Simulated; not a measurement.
Planning a run of the program on LiMgN (Pnma). The input:

```yaml
crystal:
  lattice:
    - [7.1586, 0.0, 0.0]
    - [0.0, 3.50691, 0.0]
    - [0.0, 0.0, 5.01424]
  atoms:
    - { symbol: Li, position: [0.0948, 0.25, 0.5281] }
    - { symbol: Li, position: [0.4052, 0.75, 0.0281] }
    - { symbol: Li, position: [0.5948, 0.25, 0.9719] }
    - { symbol: Li, position: [0.9052, 0.75, 0.4719] }
    - { symbol: Mg, position: [0.1442, 0.25, 0.0203] }
    - { symbol: Mg, position: [0.3558, 0.75, 0.5203] }
    - { symbol: Mg, position: [0.6442, 0.25, 0.4797] }
    - { symbol: Mg, position: [0.8558, 0.75, 0.9797] }
    - { symbol: "N", position: [0.3792, 0.25, 0.269] }
    - { symbol: "N", position: [0.1208, 0.75, 0.769] }
    - { symbol: "N", position: [0.8792, 0.25, 0.231] }
    - { symbol: "N", position: [0.6208, 0.75, 0.731] }
kpoints:
  mp_grid: { grid: [2, 4, 4] }
hamiltonian:
  xc: lda
scf:
  occupations: { method: fixed }
gw:
  n_empty_bands: 320
  ecut_chi: 108
  qp_bands: [v4, c4]
  qp_kpoints: band_edges
  screening: { model: contour_deformation }
```

```sh
dft run input.yaml --threads 3 --pin off --max-ram 92160MiB --backend cuda --events-out ev --progress --plain --runs-dir out --devices 1 --max-vram 13GiB
```

How long will it take on 1 × NVIDIA H100 80GB HBM3 (shared by 6 runs) with 3 threads of AMD EPYC 7R13 (Zen 3), shared host, and how much memory?

It took 21 s; on shared hardware allow 11 s to 43 s. Peak host memory was 1.6 GiB. The sizes that set the cost: 2469 plane waves a state, 18 irreducible k points, 356 bands summed, 313 plane waves in the screening and 7 SCF cycles.

The screening grows as filled bands × empty bands × pairs of k points, times the square of the screening basis for the matrix.

[Paths, hosts, dates, memory and timing lines, banners, echoed tables and standing remarks are left out of the program output.]

[Logs are printed without paths, hosts, clocks, repeated set-up lines and the standing remarks that a program may print on its own settings, such as how far it seeks lower states.]

[Runs of the session that timed out or met a known fault of the program may be left out.]

[Cells called generated may have been cut or substituted from an entry of the Crystallography Open Database or the Materials Project.]

[Hosts, paths, dates, database ids (printed as entryN), source tags and the programs' standing remarks are cut or masked in the printed files.]
